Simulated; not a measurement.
# What other settings do to the phonons of SiO2 (I-42d)

Aim: a phonon run on SiO2 (I-42d) at the usual settings, then tests of other inputs against it.

Method: DFT LDA, scalar-relativistic, plane waves, PseudoDojo norm-conserving pseudopotentials.

## Step 1: The structure

Symmetry: I-42d, No. 122, tetragonal system. The conventional cell has a = 4.929 Å, b = 4.929 Å, c = 7.271 Å, α = 90.00°, β = 90.00°, γ = 90.00°. Si has 4 O at 1.60 Å nearest. Nearest to O lie 2 Si at 1.60 Å. Farther neighbours and most contacts between anions are not listed.

## Step 2: Zone-centre response

The cell comes from relaxations at this level that are not shown. The zone centre is the only wavevector solved here; it holds the modes that light can see, as far as symmetry allows. The response to a homogeneous field gives the Born charges and the dielectric tensor.

Contents of input.yaml:

```yaml
crystal:
  lattice:
    - [-2.4645317419, 2.4645317419, 3.6353051394]
    - [2.4645317419, -2.4645317419, 3.6353051394]
    - [2.4645317419, 2.4645317419, -3.6353051394]
  atoms:
    - { symbol: Si, position: [0.0, 0.0, 0.0] }
    - { symbol: Si, position: [0.75, 0.25, 0.5] }
    - { symbol: O, position: [0.9709627266, 0.625, 0.8459627266] }
    - { symbol: O, position: [0.375, 0.2209627266, 0.3459627266] }
    - { symbol: O, position: [0.7790372734, 0.125, 0.1540372734] }
    - { symbol: O, position: [0.875, 0.0290372734, 0.6540372734] }
kpoints:
  mp_grid: { grid: [8, 8, 8] }
hamiltonian:
  xc: lda
  pseudopotentials: { kind: nc, accuracy: standard }
scf:
  occupations: { method: fixed }
output:
  eigenvalues: true
phonons:
  method: dfpt
  dielectric: true
  rigid_motions: translations
```

Command:

```sh
> dft run input.yaml --threads 4 --pin off --max-ram 7168MiB --backend cpu --events-out ev --progress --plain --runs-dir out
```

Log:

```text
Engine: dft, aarch64-unknown-linux-gnu
Pseudopotentials: kind: nc
Pseudopotential: Si, nc, valence charge 4, recommended cutoff 435.38218 eV (normal), Si.nc.paw (PseudoDojo's, or run here from an input of PseudoDojo's; its table is named by hamiltonian.pseudopotentials.accuracy)
Pseudopotential: O, nc, valence charge 6, recommended cutoff 1142.878222 eV (normal), O.nc.paw (PseudoDojo's, or run here from an input of PseudoDojo's; its table is named by hamiltonian.pseudopotentials.accuracy)
Functional definition: SPW92
  exchange = slater_x
  correlation = pw_c
Crystal: 6 atoms, lattice volume = 88.322 Å³
Basis set: ecut = 1142.878222 eV, 7721 PW (Γ), exchange–correlation on 120×120×120 points (8 copies of the dense FFT grid, shifted against one another)
Bands: 22, of which v1, the nominal top of the filled ones, is band 16 counted from 1 (15 counted from 0)
Symmetry: 8 space group operations
k-points: 260 of 512 (irreducible under 1 space group operation, time reversal used)
Non-local potential: Si, projectors of the file, l = 0: 2, l = 1: 2, l = 2: 2
Non-local potential: O, projectors of the file, l = 0: 2, l = 1: 2, l = 2: 1
Initial density: superposition of atomic densities (chi_scale 0.1, normalization cell, long waves kept (reshape's long-wave potential 0.00 eV rms))
Initial wavefunctions: pseudopotential atomic-orbital guess
Functional: x = slater, c = lda
SCF iter   1: F=—  HF=-2041.403246 eV  |F-HF|=—  |Δ(HF+E_count)|=         —  Δρ=1.26e-1  dr2=1.23e1  ethr=3.10e-3  ⟨swp⟩=5.1  Hψ=28676  notcnv=0  defer=677
preconditioner: auto → none  [insulator: Δε(μ)=7.675 eV  Ē_g=18.091 eV  n_scr=14 (ndim 8)  ℏωp=22.4 eV  f_vac=0.142  ε∞_Penn≈2.5]
SCF iter   2: F=—  HF=-2037.802825 eV  |F-HF|=—  |Δ(HF+E_count)|=    3.60e0  Δρ=6.06e-2  dr2=1.34e0  ethr=3.10e-3  ⟨swp⟩=4.9  Hψ=18435  notcnv=0  defer=896
SCF iter   3: F=—  HF=-2037.422761 eV  |F-HF|=—  |Δ(HF+E_count)|=   3.80e-1  Δρ=1.89e-2  dr2=1.30e-1  ethr=3.10e-3  ⟨swp⟩=2.4  Hψ=10665  notcnv=0  defer=891
SCF iter   4: F=—  HF=-2037.388252 eV  |F-HF|=—  |Δ(HF+E_count)|=   3.45e-2  Δρ=1.83e-3  dr2=1.03e-3  ethr=4.08e-4  ⟨swp⟩=2.4  Hψ=10416  notcnv=0  defer=1036
SCF iter   5: F=—  HF=-2037.388069 eV  |F-HF|=—  |Δ(HF+E_count)|=   1.84e-4  Δρ=2.04e-4  dr2=1.45e-5  ethr=3.21e-6  ⟨swp⟩=2.1  Hψ=9892  notcnv=0  defer=1040
SCF iter   6: F=—  HF=-2037.388069 eV  |F-HF|=—  |Δ(HF+E_count)|=   8.27e-7  Δρ=3.31e-5  dr2=2.53e-7  ethr=4.52e-8  ⟨swp⟩=2.4  Hψ=9037  notcnv=0  defer=1036
SCF iter   7: F=—  HF=-2037.388031 eV  |F-HF|=—  |Δ(HF+E_count)|=   3.88e-5  Δρ=2.78e-6  dr2=4.47e-9  ethr=7.92e-10  ⟨swp⟩=2.8  Hψ=9933  notcnv=0  defer=984
SCF iter   8: F=-2037.388031 eV  HF=-2037.388031 eV  |F-HF|=3.68e-11  |Δ(HF+E_count)|=   1.21e-9  Δρ=4.02e-7  dr2=6.94e-11  ethr=1.00e-12  ⟨swp⟩=16.3  Hψ=52952  notcnv=0
SCF 1 converged in 8 iterations: F = -2037.388031 eV  dr2 = 6.94e-11
NSCF: frozen V_eff on 3 k-points
DFPT response loops at Γ: preconditioner auto → none (the input reference at scf.mixing.eps_inf says where Resta's filter doesn't serve); β = 0.50; Broyden in place of MSR1
the run's response loops start from zero, take more passes and end by a threshold: the memory limit or budget leaves too little room for the subspace of the ground state's own states beside the solves, or none could be made (phonons.method)
SCF converged after 8 iterations
Free energy (F): -2037.388031 eV
Harris-Foulkes:  -2037.388031 eV  (|F-HF|=3.68e-11)
Internal energy: -2037.388031 eV  (E = F + TS)
E sigma→0 (E₀):  -2037.388031 eV
Fermi energy:    0.559990 eV
--- Per-component energies (eV) ---
  E_band       = -195.586062
  E_kinetic    = 1335.475869
  E_local      = -2357.038442  (includes V_loc(G=0)·N_el)
  E_nonlocal   = -278.810528
  E_hartree    = 856.743323
  E_xc         = -543.930591
  E_vxc        = -608.699959  (∫ρ·V_xc dr)
  E_ewald      = -1049.827663
  E_smearing   = -0.000000  (= −TS)
  E_closure    = -0.000000  (closes the sum)
  Σ components = -2037.388031   (vs F -2037.388031, Δ=0.00e0)
--- Band table (eV; the first three rows and the last of 260) ---
  k-point 0: bands = [... 12 lower, -1.0602, -0.1055, 0.5600, 0.5600, 6.3878, 9.2506, 11.1237, 11.1237, ... 2 higher]
  k-point 1: bands = [... 12 lower, -1.1164, -0.0909, 0.5111, 0.5115, 6.7172, 9.4570, 10.6331, 10.9656, ... 2 higher]
  k-point 2: bands = [... 12 lower, -1.0901, -0.0935, 0.3845, 0.3960, 7.5702, 9.9329, 10.3177, 10.6653, ... 2 higher]
  k-point 259: bands = [... 12 lower, -0.9464, -0.9464, 0.2190, 0.2190, 9.3307, 9.3307, 10.7348, 10.7348, ... 2 higher]
--- Phonons (Γ-DFPT): 5 representative perturbations + reference, on 260 of 512 k-points (Σ response iterations 36) ---
  k mesh reduced under 1 symmetry operation, with k and −k counted as one. Each operation leaves every solved perturbation unchanged. A smaller set is not considered because the run solves the response to a homogeneous field
  ASR residual: 1.702e-4 → 0.000e0 eV/Å²; symmetrization residual: 1.065e-5 eV/Å²
  ASR residual per site (eV/Å²): 1.53e-5 1.53e-5 1.70e-4 1.70e-4 1.70e-4 1.70e-4
  Γ frequencies (cm⁻¹): 0.00 0.00 0.00 134.40 134.40 324.37 362.34 417.60 432.35 452.07 452.07 767.20 781.29 781.29 1087.58 1097.37 1097.37 1126.73
  ε∞ (high-frequency dielectric tensor):
        2.213954    -0.000000     0.000000
        0.000000     2.213954    -0.000000
        0.000000     0.000000     2.222912
  ε⁰ (static dielectric tensor: ions relaxed, cell fixed):
        3.816819     0.000000    -0.000000
        0.000000     3.816819    -0.000000
       -0.000000    -0.000000     4.030677
  ε⁰ − ε∞ (ionic part):
        1.602865     0.000000    -0.000000
        0.000000     1.602865    -0.000000
       -0.000000    -0.000000     1.807765
  softest optical mode at Γ: 134.40 cm⁻¹; the repairs (sum rule, projections) moved no ω² at Γ by more than (2.83 cm⁻¹)²
  Born effective charges Z* (e; rows j = field, columns β = displacement):
    site 0:
         3.30024   -0.35793    0.00000
         0.35793    3.30024    0.00000
        -0.00000    0.00000    3.36700
    site 1:
         3.30024    0.35793   -0.00000
        -0.35793    3.30024   -0.00000
         0.00000    0.00000    3.36700
    site 2:
        -2.21941    0.00000   -0.89302
        -0.00000   -1.08083   -0.00000
        -0.87446    0.00000   -1.68350
    site 3:
        -1.08083    0.00000    0.00000
        -0.00000   -2.21941   -0.89302
         0.00000   -0.87446   -1.68350
    site 4:
        -2.21941    0.00000    0.89302
         0.00000   -1.08083   -0.00000
         0.87446    0.00000   -1.68350
    site 5:
        -1.08083    0.00000    0.00000
        -0.00000   -2.21941    0.89302
         0.00000    0.87446   -1.68350
  Z* charge neutrality: 8.899e-5 e pre-enforcement
  k-mesh period / interband length: 40.3 Å / 1.00 Å = 40.41 at k = (0.0000, 0.0000, 0.0000), direct gap 5.828 eV — 14 or more, which is no proof of convergence
  optical modes at Γ without the LO–TO term, one row a degenerate level:
      ω (cm⁻¹)  modes    IR ((D/Å)²/amu)
        134.40      2             0.1505
        324.37      1             0.0000
        362.34      1             0.0000
        417.60      1             0.0000
        432.35      1             9.2275
        452.07      2            13.8956
        767.20      1             0.0000
        781.29      2             6.2047
       1087.58      1            30.1561
       1097.37      2            55.7086
       1126.73      1             0.0000
  optical modes at Γ + LO–TO along q̂ = [1.0000, 0.0000, 0.0000]:
      ω (cm⁻¹)  modes    IR ((D/Å)²/amu)
        134.40      1             0.0753
        136.16      1             0.0254
        324.37      1             0.0000
        362.34      1             0.0000
        417.60      1             0.0000
        432.35      1             9.2275
        452.07      1             6.9478
        507.92      1             3.3960
        767.20      1             0.0000
        781.29      1             3.1023
        797.09      1             1.6442
       1087.58      1            30.1561
       1097.37      1            27.8543
       1126.73      1             0.0000
       1240.75      1            32.9141
  optical modes at Γ + LO–TO along q̂ = [0.0000, 1.0000, 0.0000]:
      ω (cm⁻¹)  modes    IR ((D/Å)²/amu)
        134.40      1             0.0753
        136.16      1             0.0254
        324.37      1             0.0000
        362.34      1             0.0000
        417.60      1             0.0000
        432.35      1             9.2275
        452.07      1             6.9478
        507.92      1             3.3960
        767.20      1             0.0000
        781.29      1             3.1023
        797.09      1             1.6442
       1087.58      1            30.1561
       1097.37      1            27.8543
       1126.73      1             0.0000
       1240.75      1            32.9141
  optical modes at Γ + LO–TO along q̂ = [0.0000, 0.0000, 1.0000]:
      ω (cm⁻¹)  modes    IR ((D/Å)²/amu)
        134.40      2             0.1505
        324.37      1             0.0000
        362.34      1             0.0000
        417.60      1             0.0000
        452.07      2            13.8956
        510.77      1             4.9198
        767.20      1             0.0000
        781.29      2             6.2047
       1097.37      2            55.7086
       1126.73      1             0.0000
       1239.64      1            34.4638
```

Run time: 25 min. Hardware: 4 threads of Arm Neoverse N1, shared host; peak memory 6.8 GiB.

This step gave:

```yaml
gap_on_the_k_mesh: 5.828 eV
volume_per_atom: 14.72 Å³
sum_rule_residual_before_enforcement: 1.70e-4 eV/Å²
miss_of_the_charge_sum_rule: 8.90e-5 e
point_group: -42m
highest_optical_mode_at_the_zone_centre_no_lo_to_term: 1127 cm⁻¹
lowest_optical_zone_centre_mode: 134.4 cm⁻¹
mean_high_frequency_dielectric_constant: 2.217
largest_born_charge_third_of_the_trace: 3.322 e
mean_static_dielectric_constant: 3.888
top_of_the_zone_centre_spectrum_with_the_field: 1241 cm⁻¹
```

Without the LO-TO term. Patterns of degenerate modes are one choice out of their space. Modes at Γ, with each element's share of the kinetic energy:

| mode | frequency (cm⁻¹) | symmetry | Si % | O % |
| --- | --- | --- | --- | --- |
| 1 | 0.0 | acoustic | 47 | 53 |
| 2 | 0.0 | acoustic | 47 | 53 |
| 3 | 0.0 | acoustic | 47 | 53 |
| 4 | 134.4 | E | 2 | 98 |
| 5 | 134.4 | E | 2 | 98 |
| 6 | 324.4 | A1 | 0 | 100 |
| 7 | 362.3 | A2 | 0 | 100 |
| 8 | 417.6 | B1 | 10 | 90 |
| 9 | 432.4 | B2 | 30 | 70 |
| 10 | 452.1 | E | 42 | 58 |
| 11 | 452.1 | E | 42 | 58 |
| 12 | 767.2 | B1 | 90 | 10 |
| 13 | 781.3 | E | 86 | 14 |
| 14 | 781.3 | E | 86 | 14 |
| 15 | 1087.6 | B2 | 23 | 77 |
| 16 | 1097.4 | E | 24 | 76 |
| 17 | 1097.4 | E | 24 | 76 |
| 18 | 1126.7 | A2 | 0 | 100 |

Displacements in mode 4 (134.4 cm⁻¹), the largest set to 1:
```
Si1  0.07 -0.14  0.00
Si2 -0.15  0.00  0.00
O3   0.44 -0.60 -0.62
O4  -0.37  0.71 -1.00
O5   0.44 -0.60  0.62
O6  -0.37  0.71  1.00
```

Displacements in mode 18 (1126.7 cm⁻¹), the largest set to 1:
```
Si1  0.00  0.00  0.00
Si2  0.00  0.00  0.00
O3   1.00  0.00  0.75
O4   0.00 -1.00 -0.75
O5  -1.00  0.00  0.75
O6   0.00  1.00 -0.75
```

Before it was imposed, the acoustic sum rule was missed by 1.7e-4 eV/Å² and the charge sum rule by 8.9e-5 e. Small misses are needed for a sound result but don't prove that mesh and cutoff are converged. The lowest optical mode is real, 134 cm⁻¹.

## Step 3: Test: a key typed from memory

The change under test: a key typed from memory. Against the base run the input also has no field response and a cap on SCF iterations.

Edit input.yaml of step 2 so:

```diff
@@ -19,2 +19,3 @@
   occupations: { method: fixed }
+  max_iter: 60
 output:
@@ -23,3 +24,2 @@
   method: dfpt
-  dielectric: true
-  rigid_motions: translations
+  qgrid: [2, 2, 2]
```

Log:

```text
Error: YAML parse error: error: line 25 column 3: unknown field `qgrid`, expected one of method, supercell, amplitude, qpath, qmesh, interpolated_qmesh, qpoints, eigenvectors, temperatures, dr2_threshold, exx_dynamical_matrix_threshold, symmetry_images, mixed_precision, dielectric, raman, dynamical_quadrupoles, non_analytic_term, field_mesh, carrier_screening, isolated, response_accuracy, lo_to_directions, rigid_moti [...]
  --> <input>:25:3
   |
23 | phonons:
24 |   method: dfpt
25 |   qgrid: [2, 2, 2]
   |   ^ unknown field `qgrid`, expected one of method, supercell, amplitude, qpath, qmesh, interpolated_qmesh, qpoints, eigenvectors, temperatures, dr2_threshold, exx_dynamical_matrix_threshold, symmetry_images, mixed_precision, dielectric, raman, dynamical_quadrupoles, non_analytic_term, field_mesh, carrier_screening, isolated, response_accuracy, lo_to_directions, rigid_motions, displaced_sites, displacement_patterns, masses, electron_phonon_deformation_potentials, third_order, lattice_thermal_conductivity, electrical_resistivity, superconductivity, electron_phonon_force_constants, electron_occupations, carrier_mobility, self_consistent, thermal_expansion, commensurate_couplings
```

It took 0.02 s on 4 threads; peak memory 0.07 GiB.

The input was rejected at the start.

The program's message: “Error: YAML parse error: error: line 25 column 3: unknown field `qgrid`, expected one of method, supercell, amplitude, qpath, qmesh, interpolated_qmesh, qpoints, eigenvectors, temperatures, dr2_thresh …”

A key was misspelt on purpose.

## Step 4: Results

```yaml
highest_optical_mode_at_the_zone_centre_no_lo_to_term_base: 1127 cm⁻¹
lowest_optical_zone_centre_mode_base: 134 cm⁻¹
```

**Reading.** With a key typed from memory the run was refused at the start: a misspelt key. These are harmonic frequencies at zero temperature: anharmonic shifts, linewidths and thermal expansion are left out.

[Logs are printed without paths, hosts, clocks, repeated set-up lines and the standing remarks that a program may print on its own settings, such as how far it seeks lower states.]

[Hosts, paths, dates, database ids (printed as entryN), source tags and the programs' standing remarks are cut or masked in the printed files.]
